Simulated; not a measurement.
# SiC (F-43m): H_C, q = −1, part 2 of 2

Wanted: the geometry of H_C at charge −1 in SiC (F-43m), and the states that it brings. We take a cell of 54 host atoms with 1 C taken out and 1 H put in.

Plane-wave PAW DFT, r2SCAN; relaxation and single points of a defect supercell at fixed charge in a uniform background.

So far: Starting point; Geometry, r2SCAN.

### Step 3. Single point on the relaxed structure

Level of this step: plane-wave PAW DFT, r2SCAN; single point of a charged defect supercell on the structure relaxed with r2SCAN; PAW set soft_1.

This run also reports how far each state near the gap is spread.

Input file qm1.point/input.yaml:

```yaml
crystal:
  checkpoint: "../qm1.relax.run"
  host: checkpoint
total_charge: -1
basis:
  ecutwfc: 500
  xc_grid: 2
hamiltonian:
  xc: r2scan
  pseudopotentials: { kind: paw, paw: { folder: soft_1 } }
kpoints:
  mp_grid: { grid: [2, 2, 2], shift: [0.5, 0.5, 0.5] }
scf:
  occupations: { method: fixed }
  max_iter: 100
output:
  forces: true
  eigenvalues: true
  charged_corrections:
    epsilon: 7.06
    static_epsilon: 10.43
    defect_position: [0.416667, 0.416667, 0.416667]
  eigenstates: { localisation: true }
  populations: true
  band_densities: [{ bands: [v1, v1] }, { bands: [c1, c1] }]
  write_density: true
  write_potential: true
  volumetric_format: npy
  elf: true
checkpoint:
  read: "../qm1.relax.run"
  write: "../qm1.point.run"
  compress: false
  write_wavefunctions: false
  write_every: 100000
```

Command:

```console
$ dft run input.yaml --threads 4 --pin off --max-ram 7536MiB --backend cpu --events-out ev --progress --plain --runs-dir out
```

Numbers of over 12 decimals in the logs are rounded to 6 here.

Output:

```text
[...]
crystal.checkpoint: the structure is that of <dir>, a `relax` run, at its step 16: its result, under r2scan at a charge of -1 e; 54 atoms read, 0 with a starting moment; crystal.structure_sha256 for this input is
[...]
Crystal: 54 atoms, lattice volume = 558.142 Å³
Basis set: ecut = 500 eV, 14163 PW (Γ), exchange–correlation on 144×144×144 points (8 copies of the dense FFT grid, shifted against one another)
Bands: 161, of which v1, the nominal top of the filled ones, is band 107 counted from 1 (106 counted from 0)
Symmetry: 1 space group operations
[...]
k-points: 4 of 8 (time reversal used)
[...]
SCF iter   1: F=—  HF=-23813.869825 eV  |F-HF|=—  |Δ(HF+E_count)|=         —  Δρ=8.21e-7  dr2=2.88e-9  dr2_τ=1.97e-10  ethr=4.27e-12  ⟨swp⟩=3.0  Hψ=1509  notcnv=0
[...]
SCF iter   2: F=-23813.869825 eV  HF=-23813.869825 eV  |F-HF|=9.79e-10  |Δ(HF+E_count)|=   1.41e-9  Δρ=5.09e-7  dr2=1.12e-9  dr2_τ=1.48e-11  ethr=1.35e-12  ⟨swp⟩=7.0  Hψ=3096  notcnv=0
SCF 1 converged in 2 iterations: F = -23813.869825 eV  dr2 = 1.12e-9
[...]
SCF converged after 2 iterations
Free energy (F): -23813.869825 eV
[...]
Internal energy: -23813.869825 eV  (E = F + TS)
E sigma→0 (E₀):  -23813.869825 eV
Fermi energy:    11.328190 eV
[...]
--- Forces (eV/Å), atoms counted from 1 ---
  atom   1  Si     0.00129921    -0.00237335    -0.00056273
  atom   2  C      0.00093996     0.00016239     0.00053736
  [... 9 atoms left out ...]
  atom  12  C     -0.00144189    -0.00424797     0.00347569
  [... 11 atoms left out ...]
  atom  24  C      0.00066431     0.00070514     0.00353976
  [... 2 atoms left out ...]
  atom  27  Si    -0.00098256    -0.00846452    -0.00860708
  atom  28  H      0.00070060     0.00510115     0.00243642
  atom  29  Si     0.00588172    -0.00715352    -0.00532650
  atom  30  C     -0.00976054    -0.00691275    -0.00441103
  [... 1 atom left out ...]
  atom  32  C      0.00229242     0.00092754    -0.00390720
  atom  33  Si     0.00427848     0.00796329     0.00671453
  atom  34  C     -0.00241965    -0.00085231    -0.00467896
  [... 10 atoms left out ...]
  atom  45  Si    -0.00327063     0.00703647     0.00428273
  [... 9 atoms left out ...]
  max |Σ_I F_I| component: 1.82e-3 eV/Å
--- Charged-cell corrections in eV (Makov–Payne, q = -1.000 e, ε = 7.060 of the electrons, 10.430 with the ions) ---
[...]
E_corr1          = +0.357746  (monopole, q²α_M/2εL)
  F Makov-Payne    = n/a  (the rows are of the electrons' constant alone; dft place-levels tells what screens the charge)
[...]
--- Band table (eV) ---
[...]
[... further k-points left out ...]
--- Löwdin populations: 54 sites ---
  site symbol       q [e]
     0     Si      2.9618
     1      C      4.9788
  [... 9 atoms left out ...]
    11      C      4.9697
  [... 11 atoms left out ...]
    23      C      4.9270
  [... 2 atoms left out ...]
    26     Si      3.3090
    27      H      1.1190
    28     Si      3.3157
    29      C      4.9747
  [... 1 atom left out ...]
    31      C      4.9272
    32     Si      3.3150
    33      C      4.9738
  [... 10 atoms left out ...]
    44     Si      3.3093
  [... 9 atoms left out ...]
  spilling = 0.010572 (of n_electrons = 214.000000)
--- Band densities, each state counted as filled ---
  window                                       electrons  max residual (eV)  cut levels
  bands: [v1, v1]                               2.000000             2.6e-9           0
  bands: [c1, c1]                               2.000000             1.5e-5           0
```

Run time: 17 s. Hardware: 4 threads of Intel Xeon Platinum 8259CL at 2.50GHz (Skylake/Cascade Lake), shared host; peak memory 2.4 GiB.

From eigenstates.tsv, first k-point; energies on the run's zero. The participation number counts the atoms that a state is spread over, of 54; bands count from 0.

```csv
spin,band,energy (eV),occupation,participation,largest share on,share
both,101,8.523,2.00,35.6,C54,0.05
both,102,8.537,2.00,33.5,C54,0.06
both,103,8.944,2.00,34.8,C18,0.05
both,104,8.974,2.00,34.9,C6,0.04
both,105,9.742,2.00,14.4,H28,0.14
both,106,11.328,2.00,13.2,Si27,0.16
both,107,11.970,0.00,45.2,Si29,0.05
both,108,12.111,0.00,49.2,Si29,0.03
both,109,12.217,0.00,49.2,Si27,0.03
both,110,12.396,0.00,14.4,Si29,0.15
both,111,12.737,0.00,46.0,Si29,0.05
```

Under r2SCAN at the first k-point of a 2×2×2 shifted mesh, the highest filled state is spread over 13 of 54 atoms, and the lowest empty one, 0.64 eV above it, is spread over 45 of 54 atoms.

Valence electrons by atom (Löwdin), nearest atoms first, with the excess over far atoms of the same element, which can also hold differences between inequivalent host sites (the log counts sites from 0):

```csv
atom,distance from the centre (Å),electrons,excess
H28,0.96,1.119,-
Si29,1.74,3.316,0.354
Si33,1.75,3.315,0.353
Si45,1.95,3.309,0.348
Si27,1.95,3.309,0.347
C24,2.99,4.927,-0.053
C32,3.00,4.927,-0.053
C12,3.09,4.970,-0.011
```

Smooth density of the highest filled band in the ac plane at fractional y = 0.417, through the centre, with atoms of C and Si within 0.45 Å of it.

Ten steps, logarithmic in the rise over the least value, from '0' (0.00 Å⁻³) to '9' (0.14 Å⁻³), each cell a mean:
```
10000002345531000000134543
20000001234432000000023443
21000000233321100000011233
33210001234421000011000123
45442102345542000011100013
44564202466542100011210002
12465421356532100011010000
11244332234431111100000011
21112233333221112110000011
22101345445432112210000001
33212456555654212321111111
34422566655666522442333333
55663577753577753565655455
77785478874478875587776666
77687479996368997478677666
65466458998558998546655666
44235436898646898634543445
32113433577643677623432123
11002332235431345412332101
00001122333210011123222100
00000001245531001455311000
01110000135653102465321000
01110002356544201344554310
00110012456532210121355531
```
Columns run along a (9.2 Å), rows up along c (9.2 Å). Atoms in or near the plane, at fractional coordinates: C at (0.08, 0.08), C at (0.08, 0.42), C at (0.08, 0.75), C at (0.42, 0.08), Si at (0.33, 0.65), C at (0.42, 0.75), C at (0.76, 0.08), C at (0.75, 0.42), C at (0.75, 0.75).

Smooth density of the lowest empty band in the ac plane at fractional y = 0.417, through the centre, with atoms of C and Si within 0.45 Å of it.

Values in units of 1e-2 Å⁻³, 13 rows by 16 columns, each cell a mean:
```
0.3 0.1 0.1 0.1 0.5 0.5 0.2 0.2 0.2 0.3 0.4 0.2 0.2 0.3 0.2 0.4
0.6 0.3 0.1 0.1 0.2 0.5 0.3 0.2 0.2 0.1 0.2 0.2 0.1 0.1 0.1 0.3
0.8 0.8 0.3 0.1 0.1 0.3 0.5 0.2 0.2 0.1 0.1 0.4 0.3 0.1 0.1 0.2
0.5 1.4 1.2 0.3 0.2 0.3 1.1 1.0 0.3 0.2 0.1 0.3 0.4 0.2 0.1 0.2
0.2 0.4 0.5 0.2 0.6 0.7 0.4 0.5 0.3 0.2 0.3 0.1 0.2 0.2 0.2 0.3
0.2 0.1 0.1 0.4 1.3 2.0 1.6 0.7 0.2 0.1 0.2 0.1 0.1 0.1 0.1 0.2
0.4 0.8 0.3 0.3 0.9 1.2 1.2 0.9 0.6 0.2 0.3 0.6 0.4 0.2 0.1 0.2
1.3 1.4 1.3 0.2 0.9 1.1 0.5 0.6 1.2 0.9 0.3 1.6 1.1 0.9 0.2 0.4
0.5 0.4 0.4 0.3 0.8 1.8 1.2 0.6 1.3 1.8 0.7 0.4 0.4 0.3 0.4 0.3
0.2 0.1 0.1 0.1 0.3 0.7 0.8 0.5 0.4 0.8 0.6 0.2 0.1 0.1 0.2 0.2
0.2 0.2 0.1 0.1 0.2 0.4 0.5 0.2 0.1 0.1 0.2 0.7 0.4 0.1 0.1 0.1
0.2 0.4 0.3 0.1 0.1 0.5 1.2 0.7 0.2 0.1 0.2 1.0 1.0 0.2 0.1 0.1
0.1 0.3 0.3 0.2 0.3 0.3 0.4 0.4 0.1 0.2 0.2 0.4 1.0 0.7 0.2 0.2
```
Columns run along a (9.2 Å), rows up along c (9.2 Å). Atoms in or near the plane, at fractional coordinates: C at (0.08, 0.08), C at (0.08, 0.42), C at (0.08, 0.75), C at (0.42, 0.08), Si at (0.33, 0.65), C at (0.42, 0.75), C at (0.76, 0.08), C at (0.75, 0.42), C at (0.75, 0.75).

ELF in the ac plane at fractional y = 0.417, through the centre, with atoms of C and Si within 0.45 Å of it. It is the smooth field of the valence electrons, not physical close to the nuclei.

Values, 13 rows by 16 columns, each cell a mean:
```
0.44 0.57 0.52 0.55 0.37 0.39 0.58 0.54 0.54 0.46 0.34 0.52 0.55 0.54 0.56 0.33
0.82 0.61 0.20 0.10 0.43 0.80 0.71 0.32 0.09 0.26 0.73 0.80 0.47 0.12 0.15 0.58
0.67 0.52 0.61 0.27 0.43 0.73 0.52 0.61 0.39 0.28 0.68 0.58 0.56 0.51 0.22 0.58
0.81 0.37 0.70 0.76 0.45 0.79 0.54 0.50 0.83 0.52 0.70 0.69 0.37 0.81 0.65 0.56
0.56 0.71 0.66 0.75 0.42 0.45 0.73 0.66 0.73 0.55 0.32 0.65 0.68 0.69 0.67 0.29
0.71 0.46 0.19 0.27 0.58 0.71 0.67 0.40 0.17 0.29 0.64 0.66 0.37 0.16 0.21 0.56
0.77 0.70 0.42 0.19 0.43 0.64 0.66 0.50 0.26 0.25 0.66 0.75 0.66 0.35 0.16 0.59
0.68 0.21 0.67 0.63 0.61 0.52 0.24 0.27 0.57 0.58 0.69 0.55 0.25 0.75 0.52 0.62
0.72 0.73 0.74 0.79 0.51 0.64 0.61 0.60 0.67 0.67 0.51 0.75 0.70 0.78 0.75 0.37
0.52 0.44 0.33 0.35 0.37 0.54 0.54 0.48 0.47 0.47 0.50 0.48 0.40 0.33 0.34 0.42
0.85 0.72 0.30 0.09 0.43 0.81 0.76 0.38 0.10 0.19 0.65 0.83 0.62 0.20 0.12 0.59
0.64 0.29 0.65 0.43 0.43 0.71 0.35 0.56 0.55 0.33 0.69 0.52 0.38 0.65 0.33 0.58
0.83 0.59 0.71 0.83 0.45 0.75 0.68 0.58 0.86 0.58 0.60 0.81 0.50 0.80 0.74 0.46
```
Columns run along a (9.2 Å), rows up along c (9.2 Å). Atoms in or near the plane, at fractional coordinates: C at (0.08, 0.08), C at (0.08, 0.42), C at (0.08, 0.75), C at (0.42, 0.08), Si at (0.33, 0.65), C at (0.42, 0.75), C at (0.76, 0.08), C at (0.75, 0.42), C at (0.75, 0.75).

From the caveats of place-levels on the r2SCAN run of this state at a 2×2×2 shifted mesh, each cut to its opening words:

- charge −1: it parts from the run at its places by a charge that spreads by about 1.5 Å along one vector (1.3 Å or more is wide), by its potential at epsilon 7.06, taken [...]
- charge −1: a band-filling correction moves a carrier to the host's band edge, which changes its energy by -0.351 eV
- charge −1: its alignment with the host at atomic sites is doubtful: the mean over the far sites moves by +0.0808 eV from their farther parts to their nearer, more than [...]

### Step 4. What came out

| Property | Result |
| --- | --- |
| charge | −1 |
| total moment | none, the run has no spin polarisation |
| energy gained in the first finished relaxation of this state as set up | 2.83 eV, from the randomly displaced start |
| largest displacement from the ideal sites | 0.96 Å |
| neighbours of H28 | Si 1.60, Si 1.61, Si 2.48, Si 2.48, C 2.53, C 2.53, C 2.53, C 2.54 Å |
| move of H28 off its site | 0.96 Å |
| highest filled state at the first k-point | spread over 13 of 54 atoms |
| lowest empty state at the first k-point | 0.64 eV above it, spread over 45 of 54 atoms |

**Reading.** At charge −1 the cell relaxes by 2.83 eV from its start (a figure that depends in part on that start) in its first finished relaxation; after the last one (r2SCAN) atoms stand up to 0.96 Å from the ideal sites; at the first k-point the highest filled state is spread over 13 of 54 atoms and the lowest empty one lies 0.64 eV above it. place-levels (r2SCAN) holds charge −1 at 0 μB (lowest) and 2 μB (0.13 eV over the lowest), and puts (0/−1) at 1.97 eV (with band filling) above the valence top, with a gap of 1.71 eV. The energy fell by 2.828 eV from the randomly displaced start; against the sites as typed, H28 ends farthest off, by 0.96 Å, once the mean shift is taken out. H28 ends 0.96 Å from where it was put, so the defect's name tells the start alone. Against a neutral run at the same places, place-levels reads the difference in charge as wide (1.49 Å where it is widest against the cell, wide from 1.31 Å); the carrier so read can be that of either run. Under r2SCAN at a 2×2×2 shifted mesh, the place-levels run that reads this state adds a band-filling term of -0.35 eV, which it does where it finds carriers beyond a band edge of the host. Limits: r2SCAN makes the gap too small and tends to spread out bound carriers.

[Logs are printed without paths, hosts, clocks, repeated set-up lines and the standing remarks that a program may print on its own settings, such as how far it seeks lower states.]

[Hosts, paths, dates, database ids (printed as entryN), source tags and the programs' standing remarks are cut or masked in the printed files.]

[A defect's name tells the site on which it was built; relaxed atoms can leave that site.]

[For some hosts the program warned that the k-mesh of the response run may be too coarse for force constants and the static dielectric constant; such warnings are not shown here.]
